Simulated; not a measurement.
**What goes wrong in a band-gap calculation: SnS2 (P6_3mc)**

Aim: a reference run on SnS2 (P6_3mc), then inputs with one mistake each.

Program: an electronic-structure code. Level of theory: DFT, LDA, plane waves, PAW. Results are calculated unless marked as measured.

In doubt: too few empty bands were carried (step 3), so the values of those runs are not to be relied on.

## 1. Starting point

Symmetry: P6_3mc, No. 186, hexagonal system. Conventional cell: a = 3.633 Å, b = 3.633 Å, c = 11.430 Å, α = 90.00°, β = 90.00°, γ = 120.00°. Sn has 6 S at 2.56 Å nearest. Nearest to S lie 3 Sn at 2.56 Å. Nearest to S lie 3 Sn at 2.56 Å. Farther neighbours and most contacts between anions are not listed.

Structure file:

```cif
data_structure
_symmetry_space_group_name_H-M 'P 1'
_symmetry_Int_Tables_number 1
_cell_length_a 3.6330
_cell_length_b 3.6330
_cell_length_c 11.4301
_cell_angle_alpha 90.000
_cell_angle_beta 90.000
_cell_angle_gamma 120.000
_cell_volume 130.65
loop_
_atom_site_label
_atom_site_type_symbol
_atom_site_fract_x
_atom_site_fract_y
_atom_site_fract_z
_atom_site_occupancy
Sn1 Sn 0.33333 0.66667 0.62510 1
Sn2 Sn 0.66667 0.33333 0.12510 1
S3 S 0.66667 0.33333 0.75324 1
S4 S 0.33333 0.66667 0.25324 1
S5 S 0.00000 0.00000 0.99666 1
S6 S 0.00000 0.00000 0.49666 1
```

The structure was relaxed with LDA. This is not the form that SnS2 usually takes at ambient conditions. The runs that relaxed it are not among those shown. The default PAW set here is soft_2. Its files were made with PBE.

## 2. The sound run: LDA bands

Levels along a band path, at the cheap level, show where the edges lie and whether the meshes to come will hold them.

Input file input.yaml:

```yaml
crystal:
  lattice:
    - [3.6329522606, 0.0, 0.0]
    - [-1.8164761303, 3.1462289484, 0.0]
    - [0.0, 0.0, 11.4301426265]
  atoms:
    - { symbol: Sn, position: [0.3333333333, 0.6666666667, 0.6251043813] }
    - { symbol: Sn, position: [0.6666666667, 0.3333333333, 0.1251043813] }
    - { symbol: S, position: [0.6666666667, 0.3333333333, 0.7532372228] }
    - { symbol: S, position: [0.3333333333, 0.6666666667, 0.2532372228] }
    - { symbol: S, position: [0.0, 0.0, -0.0033396041] }
    - { symbol: S, position: [0.0, 0.0, 0.4966603959] }
kpoints:
  mp_grid: { grid: [12, 12, 2] }
  band_path:
    path:
      - [[0.0, 0.0, 0.0], [0.5, 0.0, 0.0], [0.33333333, 0.33333333, 0.0], [0.0, 0.0, 0.0], [0.0, 0.0, 0.5], [0.5, 0.0, 0.5], [0.33333333, 0.33333333, 0.5], [0.0, 0.0, 0.5]]
      - [[0.5, 0.0, 0.5], [0.5, 0.0, 0.0]]
      - [[0.33333333, 0.33333333, 0.5], [0.33333333, 0.33333333, 0.0]]
    npoints: 10
hamiltonian:
  xc: lda
scf:
  occupations: { method: fermi_dirac, width: 0.02 }
  n_extra_bands: 6
output:
  eigenvalues: true
  write_density: true
  write_potential: true
  elf: true
  volumetric_format: npy
```

Launch:

```sh
dft run input.yaml --threads 3 --pin off --max-ram 92160MiB --backend cuda --events-out ev --progress --plain --runs-dir out --devices 1 --max-vram 13GiB
```

Numbers of over 12 decimals in the logs are rounded to 6 here.

Log:

```text
scf.n_extra_bands = 6 over 26 filled bands (N_el = 52.0): the run solves 32 bands
GPUs: using 1 of 1 available (devices: 1).
Engine: dft, x86_64-unknown-linux-gnu
Pseudopotentials: kind: paw
Pseudopotential: Sn, paw, valence charge 14, recommended cutoff 420 eV (normal), Sn.paw
Pseudopotential: S, paw, valence charge 6, recommended cutoff 420 eV (normal), S.paw
Functional definition: SPW92
  exchange = slater_x
  correlation = pw_c
device memory: the entry about to start is reckoned to put 2.9 GiB on a device that reports 56.2 GiB free (of which the cap on the GPU budget leaves the run 13.0 GiB)
GPU FFT provider: cuFFT
GPU libraries: cuBLAS 13.8.2, cuFFT 12.4.0, cuSOLVER 12.3.4
Crystal: 6 atoms, lattice volume = 130.648 Å³
Basis set: ecut = 420 eV, 2499 PW (Γ)
Bands: 32, of which v1, the nominal top of the filled ones, is band 26 counted from 1 (25 counted from 0)
Symmetry: 12 space group operations
Space group: P63mc (ITA 186), of the structure as read, at distance tolerance 5.1e-5 Å
k-points: 38 of 288
Non-local potential: Sn, projectors of the file, l = 0: 2, l = 1: 2, l = 2: 2, l = 3: 2
Non-local potential: S, projectors of the file, l = 0: 2, l = 1: 2, l = 2: 2
PAW form: soft (Blöchl's): semilocal exchange-correlation on the pseudo side does not see the compensation charge
PAW frozen core: Sn, regenerated for the run's functional, and the local potential with it (the file was generated under x = pbe(κ = 0.804, μ = 0.219515), c = pbe(β = 0.066725))
PAW frozen core: S, regenerated for the run's functional, and the local potential with it (the file was generated under x = pbe(κ = 0.804, μ = 0.219515), c = pbe(β = 0.066725))
PAW one-centre angular grid: Sn, 590 points (default); XC on 64 Gauss nodes
PAW one-centre angular grid: S, 110 points (default); XC on 64 Gauss nodes
Initial density: superposition of atomic densities (neutral atoms: chi_scale 0, normalization atom), corrected by the library's trained network
Initial wavefunctions: pseudopotential atomic-orbital guess
GPU buffer pool allocated for 50000 grid points (all kernels)
GPU transforms: local potential and band sums: pruned to the plane-wave sphere, on 25×25×80
Functional: x = slater, c = lda
SCF iter   1: F=—  HF=-15239.624149 eV  |F-HF|=—  |Δ(HF+E_count)|=         —  Δρ=8.04e-3  dr2=8.74e-2  ethr=1.77e-3  ⟨swp⟩=7.2  Hψ=5652  notcnv=0
preconditioner: auto → Resta (q_TF=auto, 2.340 Å⁻¹)  ε∞=3.3  [insulator: Δε(μ)=0.785 eV  Ē_g=15.462 eV  σ=0.020 eV  W_gap=1.00  n_scr=38 (ndim 8)  ℏωp=23.4 eV  f_vac=0.017  D(μ)=0.00/eV (n_scr^D=0)  ε∞_Penn≈3.3]
SCF iter   2: F=—  HF=-15239.601291 eV  |F-HF|=—  |Δ(HF+E_count)|=   2.29e-2  Δρ=3.54e-3  dr2=1.10e-2  ethr=1.68e-4  ⟨swp⟩=2.7  Hψ=2016  notcnv=0  defer=57
SCF iter   3: F=—  HF=-15239.598101 eV  |F-HF|=—  |Δ(HF+E_count)|=   3.19e-3  Δρ=7.54e-4  dr2=5.81e-4  ethr=2.12e-5  ⟨swp⟩=2.0  Hψ=2318  notcnv=0  defer=57
SCF iter   4: F=—  HF=-15239.598026 eV  |F-HF|=—  |Δ(HF+E_count)|=   7.49e-5  Δρ=1.86e-4  dr2=4.48e-5  ethr=1.12e-6  ⟨swp⟩=2.9  Hψ=2312  notcnv=0  defer=57
SCF iter   5: F=—  HF=-15239.598047 eV  |F-HF|=—  |Δ(HF+E_count)|=   2.10e-5  Δρ=4.05e-5  dr2=2.64e-6  ethr=8.62e-8  ⟨swp⟩=2.3  Hψ=2059  notcnv=0  defer=57
SCF iter   6: F=—  HF=-15239.598048 eV  |F-HF|=—  |Δ(HF+E_count)|=   7.42e-7  Δρ=1.00e-5  dr2=1.55e-7  ethr=5.08e-9  ⟨swp⟩=2.4  Hψ=2009  notcnv=0  defer=57
SCF iter   7: F=-15239.598048 eV  HF=-15239.598048 eV  |F-HF|=3.26e-8  |Δ(HF+E_count)|=  6.18e-11  Δρ=4.11e-6  dr2=4.28e-8  ethr=1.92e-10  ⟨swp⟩=8.1  Hψ=3464  notcnv=0
SCF 1 converged in 7 iterations: F = -15239.598048 eV  dr2 = 4.28e-8
[...]
device memory: the entry about to start is reckoned to put 1.8 GiB on a device that reports 55.4 GiB free (of which the cap on the GPU budget leaves the run 13.0 GiB)
NSCF: frozen V_eff on 93 k-points
SCF converged after 7 iterations
Free energy (F): -15239.598048 eV
Harris-Foulkes:  -15239.598048 eV  (|F-HF|=3.26e-8)
Internal energy: -15239.598048 eV  (E = F + TS)
E sigma→0 (E₀):  -15239.598048 eV
Fermi energy:    7.416936 eV
--- Per-component energies (eV) ---
  E_band       = -223.570329
  E_kinetic    = 806.601640
  E_local      = -3017.010825  (includes V_loc(G=0)·N_el)
  E_nonlocal   = 66.723285
  E_hartree    = 1608.037890
  E_xc         = -1140.097824
  E_vxc        = -545.388521  (∫ρ·V_xc dr)
  E_paw        = -10276.739926  (= ΣΔE_a)
  E_vpaw       = -750.571737  (= ΣTr[D̂ρ^β])
  E_aug_tail   = 0.000005  (compensation charges beyond the density's cutoff)
  E_ewald      = -3288.574879
  E_core_change = 1.462587  (= ΣΔE_core)
  E_smearing   = -0.000000  (= −TS)
  E_closure    = 0.000000  (closes the sum)
  Σ components = -15239.598048   (vs F -15239.598048, Δ=0.00e0)
--- Band table (eV; the first three rows and the last of 38) ---
  k-point 0: bands = [... 22 lower, 6.4214, 6.6184, 6.6184, 6.9760, 8.5684, 9.9352, 10.2204, 10.4245, ... 2 higher]
  k-point 1: bands = [... 22 lower, 6.5379, 6.5379, 6.5379, 6.5379, 9.4215, 9.4215, 10.3134, 10.3134, ... 2 higher]
  k-point 2: bands = [... 22 lower, 6.2812, 6.4723, 6.7035, 6.9840, 9.0737, 9.9025, 10.6514, 10.8398, ... 2 higher]
  k-point 37: bands = [... 22 lower, 5.9168, 5.9168, 5.9223, 5.9223, 9.1808, 9.1808, 12.7057, 12.7057, ... 2 higher]
```

The job ended after 7.4 s (1 × NVIDIA H100 80GB HBM3 (shared by 6 runs) with 3 threads of AMD EPYC 7R13 (Zen 3), shared host; peak memory 0.94 GiB).

Numbers from this step:

| Quantity | Value |
| --- | --- |
| filled bands | 26 |
| gap | 0.8393 eV |
| valence top at | k = (0.033, 0.033, 0.000) |
| conduction bottom at | M |
| least direct gap | 1.248 eV |

The gap is indirect, with the least direct gap 0.41 eV higher.

## 3. Faulty input 1

input.yaml, the sections that differ from step 2:

```yaml
kpoints:
  mp_grid: { grid: [12, 12, 2] }
  band_path:
    path:
      - [0.0, 0.0, 0.0]
      - [0.5, 0.0, 0.0]
      - [0.33333333, 0.33333333, 0.0]
      - [0.0, 0.0, 0.5]
      - [0.5, 0.0, 0.5]
      - [0.33333333, 0.33333333, 0.5]
      - [0.033333333, 0.033333333, 0.0]
    npoints: 1
scf:
  occupations: { method: fermi_dirac, width: 2.5 }
  n_extra_bands: 20
output:
  eigenvalues: true
# crystal, hamiltonian: as in step 2
```

Log:

```text
[...]
GPUs: using 1 of 1 available (devices: 1).
[...]
GPU FFT provider: cuFFT
GPU libraries: cuBLAS 13.8.2, cuFFT 12.4.0, cuSOLVER 12.3.4
Crystal: 6 atoms, lattice volume = 130.648 Å³
Basis set: ecut = 420 eV, 2499 PW (Γ)
Bands: 46, of which v1, the nominal top of the filled ones, is band 26 counted from 1 (25 counted from 0)
[... 1 set-up line left out ...]
[...]
k-points: 38 of 288
[...]
GPU buffer pool allocated for 50000 grid points (all kernels)
[...]
SCF iter   1: F=—  HF=-15265.551266 eV  |F-HF|=—  |Δ(HF+E_count)|=         —  Δρ=3.23e-2  dr2=2.13e0  ethr=1.77e-3  ⟨swp⟩=8.9  Hψ=9104  notcnv=0
[...]
SCF iter   8: F=-15264.901027 eV  HF=-15264.901027 eV  |F-HF|=2.15e-10  |Δ(HF+E_count)|=   3.75e-7  Δρ=2.14e-6  dr2=9.16e-9  ethr=1.92e-10  ⟨swp⟩=3.8  Hψ=4570  notcnv=0
WARN: the bands leave out some 4.285e-2 electrons a cell, over the threshold 1e-3 (by scf.eigensolver.empty_state_threshold): the first level above them, at 18.5008 eV, would hold 3.044e-2 of 2 at k-index 0, k = (0.0000, 0.0000, 0.0000) — raise scf.n_extra_bands (try 110 bands in all)
SCF 1 converged in 8 iterations: F = -15264.901027 eV  dr2 = 9.16e-9
[...]
NSCF: frozen V_eff on 7 k-points
SCF converged after 8 iterations
Free energy (F): -15264.901027 eV
[...]
Internal energy: -15209.974635 eV  (E = F + TS)
E sigma→0 (E₀):  -15237.437831 eV
Entropy (-TS):   -54.926392 eV (-9154.399 meV/atom)
Fermi energy:    8.075976 eV
[...]
--- Band table (eV; the first three rows and the last of 38) ---
  k-point 0: bands = [... 22 lower, 6.0300, 6.2282, 6.2282, 6.4823, 8.4149, 9.7555, 10.2028, 10.4278, ... 16 higher]
  k-point 1: bands = [... 22 lower, 6.1503, 6.1503, 6.1503, 6.1503, 9.2248, 9.2248, 10.3044, 10.3044, ... 16 higher]
  k-point 2: bands = [... 22 lower, 5.9235, 6.0723, 6.3032, 6.4914, 8.8774, 9.7318, 10.6053, 10.8199, ... 16 higher]
  k-point 37: bands = [... 22 lower, 5.5070, 5.5070, 5.5140, 5.5140, 9.0174, 9.0174, 12.5424, 12.5424, ... 16 higher]
```

Wall time 6.8 s (1 × NVIDIA H100 80GB HBM3 (shared by 6 runs) with 3 threads); peak memory 0.9 GiB.

It printed:

* Fermi energy: 8.076 eV
* gap: 1.250 eV
* least direct gap: 1.561 eV

What is wrong here?

The run ended normally, though the input holds a fault or crude settings.

The fault: smearing of electronvolts. Such a width moves electrons across the gap and changes the density. The gap by band count reads 1.25 eV against 0.84 eV.

## 4. Faulty input 2

input.yaml, the sections that differ from step 3:

```yaml
kpoints:
  mp_grid: { grid: [12, 12, 2] }
scf:
  occupations: { method: fixed }
  n_extra_bands: 6
basis:
  ENCUT: 500
# crystal, hamiltonian, output: as in step 3
```

Log:

```text
Error: YAML parse error: error: line 23 column 3: unknown field `ENCUT`, expected one of ecutwfc, ecutrho_ratio, smooth_cutoff_half_width, xc_grid, low_memory, fft_grid_basis, precision, gaussian, splines
  --> <input>:23:3
   |
21 |   eigenvalues: true
22 | basis:
23 |   ENCUT: 500
   |   ^ unknown field `ENCUT`, expected one of ecutwfc, ecutrho_ratio, smooth_cutoff_half_width, xc_grid, low_memory, fft_grid_basis, precision, gaussian, splines
24 | checkpoint: { write: ck, compress: false, write_wavefunctions: fals…
   |
```

Wall time 0.04 s (3 threads); peak memory 0.028 GiB.

What is wrong here?

The run ended with an error.

The program's message: “Error: YAML parse error: error: line 23 column 3: unknown field `ENCUT`, expected one of ecutwfc, ecutrho_ratio, smooth_cutoff_half_width, xc_grid, low_memory, fft_grid_basis, precision, gaussian, spl …”

The fault: a key or word of another program. The word belongs to another program; here the wavefunction cutoff is basis.ecutwfc, the mesh kpoints.mp_grid and the screened hybrid hse06.

## 5. Faulty input 3

Edit input.yaml of step 4 so:

```diff
@@ -13,3 +13,3 @@
 kpoints:
-  mp_grid: { grid: [12, 12, 2] }
+  mp_grid: { grid: [1, 1, 1] }
 hamiltonian:
@@ -17,3 +17,3 @@
 scf:
-  occupations: { method: fixed }
+  occupations: { method: fermi_dirac, width: 0.02 }
   n_extra_bands: 6
@@ -21,3 +21 @@
   eigenvalues: true
-basis:
-  ENCUT: 500
```

Log:

```text
[...]
GPUs: using 1 of 1 available (devices: 1).
[...]
GPU FFT provider: cuFFT
GPU libraries: cuBLAS 13.8.2, cuFFT 12.4.0, cuSOLVER 12.3.4
Crystal: 6 atoms, lattice volume = 130.648 Å³
Basis set: ecut = 420 eV, 2499 PW (Γ)
Bands: 32, of which v1, the nominal top of the filled ones, is band 26 counted from 1 (25 counted from 0)
[... 1 set-up line left out ...]
[...]
k-points: 1
[...]
GPU buffer pool allocated for 50000 grid points (all kernels)
[...]
SCF iter   1: F=—  HF=-15214.216076 eV  |F-HF|=—  |Δ(HF+E_count)|=         —  Δρ=5.75e-2  dr2=5.62e0  ethr=1.77e-3  ⟨swp⟩=6.0  Hψ=150  notcnv=0
[...]
SCF iter   9: F=-15212.562879 eV  HF=-15212.562879 eV  |F-HF|=2.53e-9  |Δ(HF+E_count)|=   1.54e-7  Δρ=2.30e-6  dr2=8.92e-9  ethr=1.92e-10  ⟨swp⟩=9.0  Hψ=96  notcnv=0
SCF 1 converged in 9 iterations: F = -15212.562879 eV  dr2 = 8.92e-9
[...]
SCF converged after 9 iterations
Free energy (F): -15212.562879 eV
[...]
Internal energy: -15212.562879 eV  (E = F + TS)
E sigma→0 (E₀):  -15212.562879 eV
Fermi energy:    8.289572 eV
[...]
--- Band table (eV) ---
  k-point 0: bands = [... 22 lower, 7.3331, 7.5299, 7.5299, 7.6976, 8.8815, 10.1962, 10.2681, 10.4742, ... 2 higher]
```

The job ended after 6.9 s (1 × NVIDIA H100 80GB HBM3 (shared by 6 runs) with 3 threads; peak memory 0.82 GiB; 2.4 s of CPU time).

It printed:

| Item | Value |
| --- | --- |
| Fermi energy | 8.290 eV |
| gap | 1.184 eV |
| least direct gap | 1.184 eV |

Q: What is the fault?

The run ended normally, though the input holds a fault or crude settings.

The fault: gap read at the zone centre alone. One k point gives a poor density, and only the levels at Γ. The gap by band count reads 1.18 eV against 0.84 eV.

## 6. Faulty input 4

input.yaml, the sections that differ from step 5:

```yaml
kpoints:
  mp_grid: { grid: [12, 12, 2] }
  band_path:
    path:
      - [0.0, 0.0, 0.0]
      - [0.5, 0.0, 0.0]
      - [0.33333333, 0.33333333, 0.0]
      - [0.0, 0.0, 0.5]
      - [0.5, 0.0, 0.5]
      - [0.33333333, 0.33333333, 0.5]
      - [0.033333333, 0.033333333, 0.0]
    npoints: 1
scf:
  occupations: { method: fixed }
  n_extra_bands: 6
  max_iter: 3
output:
  eigenvalues: true
  write_density: true
  write_potential: true
  elf: true
  volumetric_format: npy
# crystal, hamiltonian: as in step 5
```

Log:

```text
scf.n_extra_bands = 6 over 26 filled bands (N_el = 52.0): the run solves 32 bands
GPUs: using 1 of 1 available (devices: 1).
[... 7 set-up lines left out ...]
device memory: the entry about to start is reckoned to put 2.9 GiB on a device that reports 66.8 GiB free (of which the cap on the GPU budget leaves the run 13.0 GiB)
GPU FFT provider: cuFFT
GPU libraries: cuBLAS 13.8.2, cuFFT 12.4.0, cuSOLVER 12.3.4
Crystal: 6 atoms, lattice volume = 130.648 Å³
Basis set: ecut = 420 eV, 2499 PW (Γ)
Bands: 32, of which v1, the nominal top of the filled ones, is band 26 counted from 1 (25 counted from 0)
[... 2 set-up lines left out ...]
k-points: 38 of 288
[... 9 set-up lines left out ...]
GPU buffer pool allocated for 50000 grid points (all kernels)
GPU transforms: local potential and band sums: pruned to the plane-wave sphere, on 25×25×80
[... 1 set-up line left out ...]
SCF iter   1: F=—  HF=-15239.625779 eV  |F-HF|=—  |Δ(HF+E_count)|=         —  Δρ=8.09e-3  dr2=8.80e-2  ethr=1.77e-3  ⟨swp⟩=9.1  Hψ=12794  notcnv=0
preconditioner: auto → Resta (q_TF=auto, 2.340 Å⁻¹)  ε∞=3.3  [insulator: Δε(μ)=0.785 eV  Ē_g=15.462 eV  n_scr=38 (ndim 8)  ℏωp=23.4 eV  f_vac=0.017  ε∞_Penn≈3.3]
SCF iter   2: F=—  HF=-15239.601540 eV  |F-HF|=—  |Δ(HF+E_count)|=   2.42e-2  Δρ=3.46e-3  dr2=1.06e-2  ethr=1.69e-4  ⟨swp⟩=5.9  Hψ=7597  notcnv=0
SCF iter   3: F=—  HF=-15239.598161 eV  |F-HF|=—  |Δ(HF+E_count)|=   3.38e-3  Δρ=8.10e-4  dr2=6.21e-4  ethr=2.05e-5  ⟨swp⟩=4.9  Hψ=6213  notcnv=0
Error: did not converge after 3 iterations: dr2 = 6.21e-4 (threshold 1.00e-7), under the density mixer `msr1`, which `scf.mixing.algorithm: auto` chose by the deck's other keys (type `scf.mixing.algorithm: msr1` to keep it); at k-index 12, counted from 0 in this SCF's own list of k-points, the highest band that the last eigensolve's fill by count filled, 6.582055 eV, and the lowest that it left empty, 7.826834 eV, la [...]
```

Wall time 6.2 s (1 × NVIDIA H100 80GB HBM3 (shared by 6 runs) with 3 threads); peak memory 0.87 GiB.

**Question.** What is the fault?

The run stopped without converging, so none of its numbers is a property of the system.

The program's message: “Error: did not converge after 3 iterations: dr2 = 6.21e-4 (threshold 1.00e-7), under the density mixer `msr1`, which `scf.mixing.algorithm: auto` chose by the deck's other keys (type `scf.mixing.algor …”

The fault: too few SCF iterations. The loop ends before the density is self-consistent.

## 7. Results

```json
{
  "sound run": "gap 0.84 eV",
  "smearing of electronvolts": "converged, gap 1.25 eV",
  "a key or word of another program": "refused",
  "gap read at the zone centre alone": "converged, gap 1.18 eV",
  "too few SCF iterations": "not converged"
}
```

In words: 2 of the 4 faulty inputs ran to the end and printed a gap: a normal exit is no proof of a sound input, and warnings, forces and pressure in the log are worth a look.

[Paths, hosts, dates, memory and timing lines, banners, echoed tables and standing remarks are left out of the program output.]

[Logs are printed without paths, hosts, clocks, repeated set-up lines and the standing remarks that a program may print on its own settings, such as how far it seeks lower states.]

[Runs of the session that timed out or met a known fault of the program may be left out.]

[Cells called generated may have been cut or substituted from an entry of the Crystallography Open Database or the Materials Project.]

[Hosts, paths, dates, database ids (printed as entryN), source tags and the programs' standing remarks are cut or masked in the printed files.]
